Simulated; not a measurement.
# Cu2S (Fm-3m): phonons and vibrational spectra

How does Cu2S (Fm-3m) vibrate, and is this structure a minimum?

Program: an electronic-structure code. Level of theory: DFT PBEsol, scalar-relativistic, plane waves, PAW; PAW set soft_1. Results are calculated unless marked as measured.

## Step 1: Starting point

Symmetry: Fm-3m, No. 225, cubic system. Conventional cell: a = 5.553 Å, b = 5.553 Å, c = 5.553 Å, α = 90.00°, β = 90.00°, γ = 90.00°. Nearest to Cu lie 4 S at 2.40 Å. Nearest to S lie 8 Cu at 2.40 Å. Farther neighbours and most contacts between anions are not listed.

## Step 2: Relaxation

The cell and atoms are relaxed, since residual forces and stress would shift the frequencies.

The input, input.yaml:

```yaml
crystal:
  lattice:
    - [0.0, 2.776478, 2.776478]
    - [2.776478, 0.0, 2.776478]
    - [2.776478, 2.776478, 0.0]
  atoms:
    - { symbol: Cu, position: [0.75, 0.75, 0.75] }
    - { symbol: Cu, position: [0.25, 0.25, 0.25] }
    - { symbol: S, position: [0.0, 0.0, 0.0] }
kpoints:
  mp_grid: { grid: [14, 14, 14] }
hamiltonian:
  xc: pbesol
  pseudopotentials: { kind: paw, paw: { folder: soft_1 }, xc_functional: pbe }
scf:
  occupations: { method: gaussian, width: 0.1 }
output:
  forces: true
  stress: true
  eigenvalues: true
relax:
  adjacent_minimum: "off"
  f_tol: 0.005
  max_steps: 80
  cell: { stress_tol: 0.05 }
```

The run is started by

```console
$ dft run input.yaml --threads 4 --pin off --max-ram 10240MiB --backend cpu --events-out ev --progress --plain --runs-dir out
```

Numbers of over 12 decimals in the logs are rounded to 6 here.

The log of the run:

```text
Engine: dft, aarch64-unknown-linux-gnu
Pseudopotentials: kind: paw
Pseudopotential: Cu, paw, valence charge 19, recommended cutoff 420 eV (normal), soft_1/Cu.paw
Pseudopotential: S, paw, valence charge 6, recommended cutoff 420 eV (normal), soft_1/S.paw
Functional definition: PBEsol
  exchange = pbesol_x
  correlation = pbesol_c
Crystal: 3 atoms, lattice volume = 42.807 Å³
Basis set: ecut = 420 eV, 869 PW (Γ), exchange–correlation on 54×54×54 points (8 copies of the dense FFT grid, shifted against one another)
Bands: 27, of which v1, the nominal top of the filled ones, is band 22 counted from 1 (21 counted from 0)
Symmetry: 48 space group operations
Space group: Fm-3m (ITA 225), of the structure as read, at distance tolerance 3.5e-5 Å
k-points: 104 of 2744
Non-local potential: Cu, projectors of the file, l = 0: 3, l = 1: 2, l = 2: 3, l = 3: 1
Non-local potential: S, projectors of the file, l = 0: 2, l = 1: 2, l = 2: 1
PAW form: soft (Blöchl's): semilocal exchange-correlation on the pseudo side does not see the compensation charge
PAW frozen core: Cu, regenerated for the run's functional, and the local potential with it (the file was generated under x = pbe(κ = 0.804, μ = 0.219515), c = pbe(β = 0.066725))
PAW frozen core: S, regenerated for the run's functional, and the local potential with it (the file was generated under x = pbe(κ = 0.804, μ = 0.219515), c = pbe(β = 0.066725))
PAW one-centre angular grid: Cu, 590 points (default); XC on 64 Gauss nodes
PAW one-centre angular grid: S, 110 points (default); XC on 64 Gauss nodes
Initial density: superposition of atomic densities (chi_scale 0.1, normalization cell, long waves kept (reshape's long-wave potential 0.00 eV rms))
Initial wavefunctions: pseudopotential atomic-orbital guess
Functional: x = pbesol(κ = 0.804, μ = 0.123457), c = pbesol(β = 0.046)
SCF iter   1: F=—  HF=-14063.029208 eV  |F-HF|=—  |Δ(HF+E_count)|=         —  Δρ=9.65e-2  dr2=2.42e0  ethr=3.10e-3  ⟨swp⟩=6.0  Hψ=12766  notcnv=0
preconditioner: auto → Kerker (q_TF=auto, 2.741 Å⁻¹)  [metal: Δε(μ)=0.076 eV  Ē_g=8.529 eV  σ=0.100 eV  W_gap=0.37  n_scr=14 (ndim 8)  ℏωp=30.0 eV  f_vac=0.030  D(μ)=0.36/eV (n_scr^D=0)]
SCF iter   2: F=—  HF=-14062.921055 eV  |F-HF|=—  |Δ(HF+E_count)|=   1.08e-1  Δρ=3.87e-2  dr2=2.57e-1  ethr=3.10e-3  ⟨swp⟩=2.9  Hψ=6233  notcnv=0  defer=86
preconditioner: auto → none  [insulator: Δε(μ)=0.136 eV  Ē_g=9.161 eV  σ=0.100 eV  W_gap=0.66  n_scr=14 (ndim 8)  ℏωp=30.0 eV  f_vac=0.036  D(μ)=0.06/eV (n_scr^D=0)  ε∞_Penn≈11.7]
SCF iter   3: F=—  HF=-14062.704671 eV  |F-HF|=—  |Δ(HF+E_count)|=   2.16e-1  Δρ=2.40e-2  dr2=1.74e-1  ethr=5.85e-4  ⟨swp⟩=2.0  Hψ=6349  notcnv=0  defer=99
SCF iter   4: F=—  HF=-14062.669812 eV  |F-HF|=—  |Δ(HF+E_count)|=   3.49e-2  Δρ=4.22e-3  dr2=6.19e-3  ethr=3.94e-4  ⟨swp⟩=2.2  Hψ=3850  notcnv=0  defer=99
SCF iter   5: F=—  HF=-14062.670286 eV  |F-HF|=—  |Δ(HF+E_count)|=   4.74e-4  Δρ=1.70e-3  dr2=1.75e-3  ethr=1.41e-5  ⟨swp⟩=2.0  Hψ=5071  notcnv=0  defer=93
SCF iter   6: F=—  HF=-14062.669852 eV  |F-HF|=—  |Δ(HF+E_count)|=   4.34e-4  Δρ=3.33e-4  dr2=2.44e-5  ethr=3.97e-6  ⟨swp⟩=2.0  Hψ=4121  notcnv=0  defer=93
SCF iter   7: F=—  HF=-14062.669854 eV  |F-HF|=—  |Δ(HF+E_count)|=   2.29e-6  Δρ=1.49e-4  dr2=5.14e-6  ethr=5.55e-8  ⟨swp⟩=2.0  Hψ=4174  notcnv=0  defer=93
SCF iter   8: F=-14062.669855 eV  HF=-14062.669855 eV  |F-HF|=3.27e-8  |Δ(HF+E_count)|=   2.30e-7  Δρ=1.41e-5  dr2=4.53e-8  ethr=2.27e-10  ⟨swp⟩=8.5  Hψ=14870  notcnv=0
SCF 1 converged in 8 iterations: F = -14062.669855 eV  dr2 = 4.53e-8
  greatest PAW one-centre occupation: 1.000 electrons in one spin orbital (limit 2), on the Cu atom at site 1 (counted from 0), in its partial waves of l = 0
relax step   1: F+E_penalty+E_count = -14062.66985470 eV  Δ(F+E_penalty+E_count) = +0.000e0 eV  max|allowed force component| = 1.079e-17 eV/Å  Δτ_max = 0.0000 Å  P = -4.720 GPa  Ω = 42.807 Å³  (8 SCF iters, dr2 threshold 1.00e-7 eV, accepted)
Crystal: 3 atoms, lattice volume = 41.874 Å³
Initial density: handed on by an earlier stage of this run
Initial wavefunctions: those handed on with the density
iter 1 solved again at ethr=2.28e-5 eV; its pass at ethr=3.10e-3 eV (dr2=1.00e-2 eV) is discarded
SCF iter   1: F=—  HF=-14062.693738 eV  |F-HF|=—  |Δ(HF+E_count)|=         —  Δρ=5.82e-3  dr2=9.61e-3  ethr=2.28e-5  ⟨swp⟩=1.9  Hψ=14087  notcnv=0
preconditioner: auto → Kerker (q_TF=auto, 2.751 Å⁻¹)  [metal: Δε(μ)=0.044 eV  Ē_g=9.093 eV  σ=0.100 eV  W_gap=0.25  n_scr=14 (ndim 8)  ℏωp=30.4 eV  f_vac=0.045  D(μ)=0.10/eV (n_scr^D=0)]
SCF iter   2: F=—  HF=-14062.692724 eV  |F-HF|=—  |Δ(HF+E_count)|=   1.01e-3  Δρ=3.07e-3  dr2=1.51e-3  ethr=2.18e-5  ⟨swp⟩=2.5  Hψ=4637  notcnv=0
SCF iter   3: F=—  HF=-14062.691894 eV  |F-HF|=—  |Δ(HF+E_count)|=   8.30e-4  Δρ=9.46e-4  dr2=4.01e-4  ethr=3.44e-6  ⟨swp⟩=2.0  Hψ=4994  notcnv=0
SCF iter   4: F=—  HF=-14062.691818 eV  |F-HF|=—  |Δ(HF+E_count)|=   7.60e-5  Δρ=3.60e-4  dr2=2.49e-5  ethr=9.10e-7  ⟨swp⟩=2.0  Hψ=3690  notcnv=0
SCF iter   5: F=—  HF=-14062.691861 eV  |F-HF|=—  |Δ(HF+E_count)|=   4.30e-5  Δρ=1.22e-4  dr2=5.18e-6  ethr=5.66e-8  ⟨swp⟩=2.3  Hψ=4728  notcnv=0
SCF iter   6: F=—  HF=-14062.691860 eV  |F-HF|=—  |Δ(HF+E_count)|=   6.22e-7  Δρ=2.67e-5  dr2=3.72e-7  ethr=1.18e-8  ⟨swp⟩=2.0  Hψ=3760  notcnv=0
SCF iter   7: F=-14062.691860 eV  HF=-14062.691860 eV  |F-HF|=1.80e-9  |Δ(HF+E_count)|=   7.43e-8  Δρ=8.70e-6  dr2=3.96e-8  ethr=6.82e-10  ⟨swp⟩=5.0  Hψ=9621  notcnv=0
SCF 2 converged in 7 iterations: F = -14062.691860 eV  dr2 = 3.96e-8
relax step   2: F+E_penalty+E_count = -14062.69186039 eV  Δ(F+E_penalty+E_count) = -2.201e-2 eV  max|allowed force component| = 3.701e-17 eV/Å  Δτ_max = 0.0000 Å  P = -2.523 GPa  Ω = 41.874 Å³  energy of the carried Pulay correction = +7.636e-4 eV  (7 SCF iters, dr2 threshold 3.00e-7 eV, accepted)
Crystal: 3 atoms, lattice volume = 40.851 Å³
Basis set: ecut = 420 eV, 821 PW (Γ), exchange–correlation on 54×54×54 points (8 copies of the dense FFT grid, shifted against one another)
iter 1 solved again at ethr=2.91e-5 eV; its pass at ethr=3.10e-3 eV (dr2=1.28e-2 eV) is discarded
SCF iter   1: F=—  HF=-14062.702606 eV  |F-HF|=—  |Δ(HF+E_count)|=         —  Δρ=6.68e-3  dr2=1.24e-2  ethr=2.91e-5  ⟨swp⟩=1.7  Hψ=13927  notcnv=0
preconditioner: auto → Kerker (q_TF=auto, 2.762 Å⁻¹)  [metal: Δε(μ)=0.049 eV  Ē_g=9.255 eV  σ=0.100 eV  W_gap=0.27  n_scr=14 (ndim 8)  ℏωp=30.7 eV  f_vac=0.039  D(μ)=0.10/eV (n_scr^D=0)]
SCF iter   2: F=—  HF=-14062.701270 eV  |F-HF|=—  |Δ(HF+E_count)|=   1.34e-3  Δρ=3.44e-3  dr2=1.84e-3  ethr=2.82e-5  ⟨swp⟩=2.5  Hψ=4544  notcnv=0
SCF iter   3: F=—  HF=-14062.700216 eV  |F-HF|=—  |Δ(HF+E_count)|=   1.05e-3  Δρ=1.10e-3  dr2=5.36e-4  ethr=4.19e-6  ⟨swp⟩=2.0  Hψ=5042  notcnv=0
SCF iter   4: F=—  HF=-14062.700115 eV  |F-HF|=—  |Δ(HF+E_count)|=   1.01e-4  Δρ=4.21e-4  dr2=3.52e-5  ethr=1.22e-6  ⟨swp⟩=2.0  Hψ=3709  notcnv=0
SCF iter   5: F=—  HF=-14062.700173 eV  |F-HF|=—  |Δ(HF+E_count)|=   5.85e-5  Δρ=1.37e-4  dr2=6.66e-6  ethr=8.00e-8  ⟨swp⟩=2.0  Hψ=4204  notcnv=0
SCF iter   6: F=—  HF=-14062.700172 eV  |F-HF|=—  |Δ(HF+E_count)|=   8.09e-7  Δρ=3.16e-5  dr2=5.44e-7  ethr=1.51e-8  ⟨swp⟩=2.0  Hψ=3718  notcnv=0
SCF iter   7: F=-14062.700173 eV  HF=-14062.700173 eV  |F-HF|=6.34e-9  |Δ(HF+E_count)|=   8.30e-8  Δρ=8.54e-6  dr2=4.01e-8  ethr=6.82e-10  ⟨swp⟩=5.7  Hψ=11082  notcnv=0
SCF 3 converged in 7 iterations: F = -14062.700173 eV  dr2 = 4.01e-8
relax step   3: F+E_penalty+E_count = -14062.70017254 eV  Δ(F+E_penalty+E_count) = -8.312e-3 eV  max|allowed force component| = 1.542e-16 eV/Å  Δτ_max = 0.0000 Å  P = +0.257 GPa  Ω = 40.851 Å³  energy of the carried Pulay correction = +1.620e-3 eV  (7 SCF iters, dr2 threshold 3.00e-7 eV, accepted)
[...]
relax step   4: F+E_penalty+E_count = -14062.70016466 eV  Δ(F+E_penalty+E_count) = +7.886e-6 eV  max|allowed force component| = 8.712e-17 eV/Å  Δτ_max = 0.0000 Å  P = -0.012 GPa  Ω = 40.943 Å³  energy of the carried Pulay correction = +1.542e-3 eV  (5 SCF iters, dr2 threshold 1.65e-7 eV, accepted)
Initial wavefunctions: pseudopotential atomic-orbital guess (no wavefunctions were taken with the density)
iter 1 solved again at ethr=1.09e-6 eV; its pass at ethr=3.10e-3 eV (dr2=4.81e-4 eV) is discarded
SCF iter   1: F=—  HF=-14062.698560 eV  |F-HF|=—  |Δ(HF+E_count)|=         —  Δρ=9.65e-5  dr2=1.22e-6  ethr=1.09e-6  ⟨swp⟩=3.0  Hψ=18965  notcnv=0
eigensolver tolerance schedule: the retry pair's looser diagonalisation over-reported the residual by 394.59 of it (diagonalisation noise at 0.16 of the residual, at the tolerance the schedule requests for it); recorded, not acted on — ethr = c·dr2/N_el stays at c = 1.0e-1
preconditioner: auto → Kerker (q_TF=auto, 2.761 Å⁻¹)  [metal: Δε(μ)=0.064 eV  Ē_g=9.282 eV  σ=0.100 eV  W_gap=0.35  n_scr=14 (ndim 8)  ℏωp=30.7 eV  f_vac=0.041  D(μ)=0.09/eV (n_scr^D=0)]
SCF iter   2: F=—  HF=-14062.698564 eV  |F-HF|=—  |Δ(HF+E_count)|=   4.66e-6  Δρ=4.28e-4  dr2=4.06e-5  ethr=2.76e-9  ⟨swp⟩=3.1  Hψ=6022  notcnv=0
SCF iter   3: F=—  HF=-14062.698564 eV  |F-HF|=—  |Δ(HF+E_count)|=   6.57e-8  Δρ=1.31e-4  dr2=2.92e-6  ethr=2.76e-9  ⟨swp⟩=3.0  Hψ=5770  notcnv=0
SCF iter   4: F=—  HF=-14062.698559 eV  |F-HF|=—  |Δ(HF+E_count)|=   5.59e-6  Δρ=3.39e-5  dr2=1.27e-7  ethr=2.76e-9  ⟨swp⟩=2.0  Hψ=5099  notcnv=0
SCF iter   5: F=—  HF=-14062.698559 eV  |F-HF|=—  |Δ(HF+E_count)|=   7.48e-7  Δρ=5.28e-6  dr2=7.75e-9  ethr=2.89e-10  ⟨swp⟩=2.7  Hψ=5166  notcnv=0
SCF iter   6: F=—  HF=-14062.698559 eV  |F-HF|=—  |Δ(HF+E_count)|=   7.48e-9  Δρ=1.47e-6  dr2=1.38e-9  ethr=1.76e-11  ⟨swp⟩=2.0  Hψ=4165  notcnv=0
SCF iter   7: F=—  HF=-14062.698559 eV  |F-HF|=—  |Δ(HF+E_count)|=  2.51e-10  Δρ=4.69e-7  dr2=1.20e-10  ethr=3.14e-12  ⟨swp⟩=2.1  Hψ=3220  notcnv=0
SCF iter   8: F=-14062.698559 eV  HF=-14062.698559 eV  |F-HF|=1.82e-12  |Δ(HF+E_count)|=  3.64e-11  Δρ=4.39e-8  dr2=4.24e-13  ethr=1.00e-12  ⟨swp⟩=6.0  Hψ=12833  notcnv=0
SCF 5 converged in 8 iterations: F = -14062.698559 eV  dr2 = 4.24e-13
relax step   5: F+E_penalty+E_count = -14062.69855927 eV  Δ(F+E_penalty+E_count) = +1.605e-3 eV  max|allowed force component| = 8.635e-17 eV/Å  Δτ_max = 0.0000 Å  P = -0.003 GPa  Ω = 40.943 Å³  stress off target by 2.96e-3 GPa  SCF on the basis re-selected at this cell (its energy is not comparable with the rows above)  (8 SCF iters)
basis re-selected at this cell: Δ(F+E_penalty+E_count) = +1.605e-3 eV, ΔP = +0.009 GPa vs the last step (what re-selecting the basis moved, of the pressure what is left beyond the Pulay correction that the steps carried, after the strain that the cell walked since its last selection, with what the two solves' SCF thresholds leave and, on support functions, any second-order correction that the steps lacked; it is no m [...]
SCF converged after 8 iterations
Free energy (F): -14062.698559 eV
Harris-Foulkes:  -14062.698559 eV  (|F-HF|=1.82e-12)
Internal energy: -14062.698117 eV  (E = F + TS)
E sigma→0 (E₀):  -14062.698338 eV
Entropy (-TS):   -0.000442 eV (-0.147 meV/atom)
Fermi energy:    13.552758 eV
--- Per-component energies (eV) ---
  E_band       = -817.465352
  E_kinetic    = 630.244105
  E_local      = -10590.555697  (includes V_loc(G=0)·N_el)
  E_nonlocal   = 1833.352419
  E_hartree    = 4537.419743
  E_xc         = -224.694674
  E_vxc        = -259.827822  (∫ρ·V_xc dr)
  E_paw        = -4158.978603  (= ΣΔE_a)
  E_vpaw       = -1505.519888  (= ΣTr[D̂ρ^β])
  E_aug_tail   = 0.002049  (compensation charges beyond the density's cutoff)
  E_ewald      = -6089.961814
  E_core_change = 0.474355  (= ΣΔE_core)
  E_smearing   = -0.000442  (= −TS)
  E_closure    = -0.000000  (closes the sum)
  Σ components = -14062.698559   (vs F -14062.698559, Δ=0.00e0)
--- Forces (eV/Å), atoms counted from 1 ---
  atom   1  Cu     0.00000000     0.00000000     0.00000000
  atom   2  Cu    -0.00000000    -0.00000000    -0.00000000
  atom   3  S     -0.00000000     0.00000000    -0.00000000
  max |Σ_I F_I| component: 1.85e-17 eV/Å
--- Stress (GPa, compression-positive) ---
       -0.002955      -0.000000      -0.000000
       -0.000000      -0.002955      -0.000000
        0.000000      -0.000000      -0.002955
  P = ⅓ Tr σ = -0.0030 GPa (-0.030 kbar)
--- Band table (eV; the first three rows and the last of 104) ---
  k-point 0: bands = [... 18 lower, 11.4990, 12.6174, 13.5240, 13.5240, 13.5240, 16.6428, 16.6428, 16.6428, ... 1 higher]
  k-point 1: bands = [... 18 lower, 11.4577, 12.5304, 13.4628, 13.4628, 13.5878, 16.6207, 16.7924, 16.7924, ... 1 higher]
  k-point 2: bands = [... 18 lower, 11.3420, 12.2531, 13.3247, 13.3247, 13.7531, 16.6940, 17.1639, 17.1639, ... 1 higher]
  k-point 103: bands = [... 18 lower, 10.8236, 10.9103, 11.6941, 11.7077, 17.1408, 17.4424, 18.6376, 18.7149, ... 1 higher]
--- Relaxed structure (4 steps of the walk, 4 accepted, 1 SCFs on fresh bases) ---
  F+E_penalty+E_count = -14062.69855927 eV   max|allowed force component| = 8.635e-17 eV/Å   (the final SCF, on the basis selected at the relaxed cell)
  cell:  # Å, volume = 40.9434 Å³
    - [0, 2.735592, 2.735592]
    - [2.735592, 0, 2.735592]
    - [2.735592, 2.735592, 0]
  atoms:
    - { symbol: Cu, position: [0.75, 0.75, 0.75] }
    - { symbol: Cu, position: [0.25, 0.25, 0.25] }
    - { symbol: S, position: [0, 0, 0] }
```

Run time: 8.2 s. Hardware: 4 threads of Arm Neoverse V2, shared host; peak memory 0.42 GiB.

Step by step:

```tsv
step	energy less that of the first step (eV)	largest force component (eV/Å)	pressure (GPa)	volume (Å³)
1	0.0000	0.0000	-4.72	42.81
2	-0.0220	0.0000	-2.52	41.87
3	-0.0303	0.0000	0.26	40.85
4	-0.0303	0.0000	-0.01	40.94
5*	-0.0287	0.0000	0.00	40.94
```

Relaxation steps marked * repeat the geometry before them on a plane-wave basis chosen anew for their cell, so energy and pressure can jump there.

Forces are held to the 48 operations that the run works with; a distortion that breaks them can't arise in this run.

```tsv
conventional cell, symmetrised	before	after	change
a (Å)	5.553	5.471	-1.5 %
b (Å)	5.553	5.471	-1.5 %
c (Å)	5.553	5.471	-1.5 %
volume (Å³/atom)	14.27	13.65	-4.4 %
```

The relaxed structure:

```
Cu S
1.0
     0.00000    2.73559    2.73559
     2.73559    0.00000    2.73559
     2.73559    2.73559    0.00000
Cu S
2 1
Direct
  0.75000 0.75000 0.75000
  0.25000 0.25000 0.25000
  0.00000 0.00000 0.00000
```

This step gave:

```
pressure          : -0.002955 GPa
volume per atom   : 13.65 Å³
gap on the k-mesh : 0 eV
```

In this step the volume went from 14.27 to 13.65 Å³/atom.

## Step 3: Tight relaxation

Phonons need a cell at rest on their own settings, so the relaxation is repeated with tight tolerances on forces and stress on the k mesh and occupations of the first response run.

input.yaml, the sections that differ from step 2:

```yaml
crystal:
  lattice:
    - [0.0, 2.735592402, 2.735592402]
    - [2.735592402, 0.0, 2.735592402]
    - [2.735592402, 2.735592402, 0.0]
  atoms:
    - { symbol: Cu, position: [0.75, 0.75, 0.75] }
    - { symbol: Cu, position: [0.25, 0.25, 0.25] }
    - { symbol: S, position: [0.0, 0.0, 0.0] }
kpoints:
  mp_grid: { grid: [16, 16, 16] }
scf:
  occupations: { method: methfessel_paxton, width: 0.2 }
relax:
  adjacent_minimum: "off"
  f_tol: 0.001
  max_steps: 60
  cell: { stress_tol: 0.01 }
# hamiltonian, output: as in step 2
```

The log of the run:

```text
[...]
Crystal: 3 atoms, lattice volume = 40.943 Å³
Basis set: ecut = 420 eV, 821 PW (Γ), exchange–correlation on 54×54×54 points (8 copies of the dense FFT grid, shifted against one another)
Bands: 27, of which v1, the nominal top of the filled ones, is band 22 counted from 1 (21 counted from 0)
Symmetry: 48 space group operations
[...]
k-points: 145 of 4096
[...]
--- Relaxed structure (2 steps of the walk, 2 accepted, 1 SCFs on fresh bases) ---
[...]
cell:  # Å, volume = 40.9417 Å³
    - [0, 2.735554, 2.735554]
    - [2.735554, 0, 2.735554]
    - [2.735554, 2.735554, 0]
  atoms:
    - { symbol: Cu, position: [0.750000, 0.750000, 0.750000] }
    - { symbol: Cu, position: [0.25, 0.25, 0.25] }
    - { symbol: S, position: [0, 0, 0] }
[key lines of the parts left out:]
SCF converged after 11 iterations
Free energy (F): -14062.698227 eV
Fermi energy:    13.541673 eV
P = ⅓ Tr σ = -0.0055 GPa (-0.055 kbar)
```

The job ended after 6.7 s (4 threads; peak memory 0.44 GiB; 25 s of CPU time).

Little changed from the start: no atom moved by 0.005 Å and no cell edge by 0.1 %.

This step gave:

```yaml
pressure: -0.005506 GPa
```

The forces vanish by symmetry and the pressure is -0.006 GPa, within the tolerances set. The cell now holds 13.65 Å³/atom.

[end of part 1 of 3]

[Logs are printed without paths, hosts, clocks, repeated set-up lines and the standing remarks that a program may print on its own settings, such as how far it seeks lower states.]

[Hosts, paths, dates, database ids (printed as entryN), source tags and the programs' standing remarks are cut or masked in the printed files.]
